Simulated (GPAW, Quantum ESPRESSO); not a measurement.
The O K edge of atom 3 in NaHO (Cmcm), with 1 H at 0.97 Å, 1 Na at 2.28 Å and 4 Na at 2.40 Å (distorted octahedral, site symmetry m2m), was computed in 2 ways: full core hole (charged cell) and no core hole. Program and functional: Quantum ESPRESSO XSpectra, LDA, Lorentzian half width 0.3 eV up to 4 eV, rising linearly to 2.5 eV at 25 eV; cells of 6 and 12 atoms (the run without a hole in the smaller).

Each run is counted from its own lowest empty level or Fermi level and scaled to a mean of 1 over its first 20 eV. (XSpectra's own axis starts at xe0, in the gap; it has been shifted.)

```csv
E (eV),run 1,run 2
-2.0,0.03,0.04
-1.0,0.04,0.06
0.0,0.09,0.15
1.0,0.33,0.66
2.0,0.71,1.32
3.0,0.93,1.04
4.0,0.96,1.42
5.0,1.10,1.31
6.0,1.53,1.61
7.0,1.74,1.59
8.0,1.49,1.15
9.0,0.99,0.76
10.0,0.86,0.72
11.0,0.90,0.81
12.0,0.91,0.87
13.0,1.02,0.98
14.0,1.09,1.04
15.0,1.06,0.98
16.0,1.01,0.91
17.0,0.98,0.90
18.0,1.00,0.90
19.0,1.02,0.89
20.0,1.01,0.85
21.0,0.98,0.80
22.0,0.94,0.75
23.0,0.88,0.70
24.0,0.82,0.65
25.0,0.75,0.60
26.0,0.68,0.57
27.0,0.63,0.53
28.0,0.59,0.51
29.0,0.56,0.50
30.0,0.55,0.50
31.0,0.54,0.50
32.0,0.54,0.50
```

Question: Which run is which?

Run 1: no core hole (area from −2 to 6 eV 4.7, main maxima 2.2 eV (0.73), 3.1 eV (0.95), 7.1 eV (1.75), 14.1 eV (1.09) and 19.1 eV (1.02)). Run 2: full core hole (charged cell) (area from −2 to 6 eV 6.4, main maxima 1.7 eV (1.45), 3.2 eV (1.13), 4.0 eV (1.42) and 6.3 eV (1.63)). With each curve scaled to its own mean, the area from −2 to 6 eV with the hole is 6.4 against 4.7, and the centre of weight from −1 to 20 eV moves by -0.8 eV: the hole pulls the absorber's empty states down.

Measured cost of this study's runs, whether or not they are used above (LDA, NaHO, cutoff 62 Ry), on shared hosts:

| program | run | atoms | k-mesh | core hole | hardware | wall time |
| --- | --- | --- | --- | --- | --- | --- |
| Quantum ESPRESSO's pw.x | SCF | 6 | 8×8×8 | – | 4 MPI ranks of Arm Neoverse V2 | 44 s |
| Quantum ESPRESSO's xspectra.x | a stored spectrum broadened anew | 6 | 7×7×7 | – | 1 thread of Arm Neoverse V2 | 14 s |
| Quantum ESPRESSO's pw.x | SCF | 12 | 4×4×4 | FCH | 4 MPI ranks of Arm Neoverse V2 | 33 s |
| Quantum ESPRESSO's xspectra.x | a stored spectrum broadened anew | 12 | 5×5×4 | FCH | 1 thread of Arm Neoverse V2 | 6.7 s |

Each time is that of one step. Some steps read the files of earlier runs, which need not all be listed here.

[Banner, clock and machine lines of the logs are left out without a mark of their own.]

[Logs are printed without paths, hosts, clocks, repeated set-up lines and the standing remarks that a program may print on its own settings, such as how far it seeks lower states.]

[Hosts, paths, dates, database ids (printed as entryN), source tags and the programs' standing remarks are cut or masked in the printed files.]

[Lists of maxima count a maximum above −3 eV only where it reaches 4 % of the highest in the window and stands out from its surroundings by 2 % of it (1.5 % where it reaches 55 %); shoulders and weaker maxima are passed over, and of the rest the first, up to two pre-edge ones and the few strongest are named.]

[This study's Quantum ESPRESSO runs used version 7.5.]
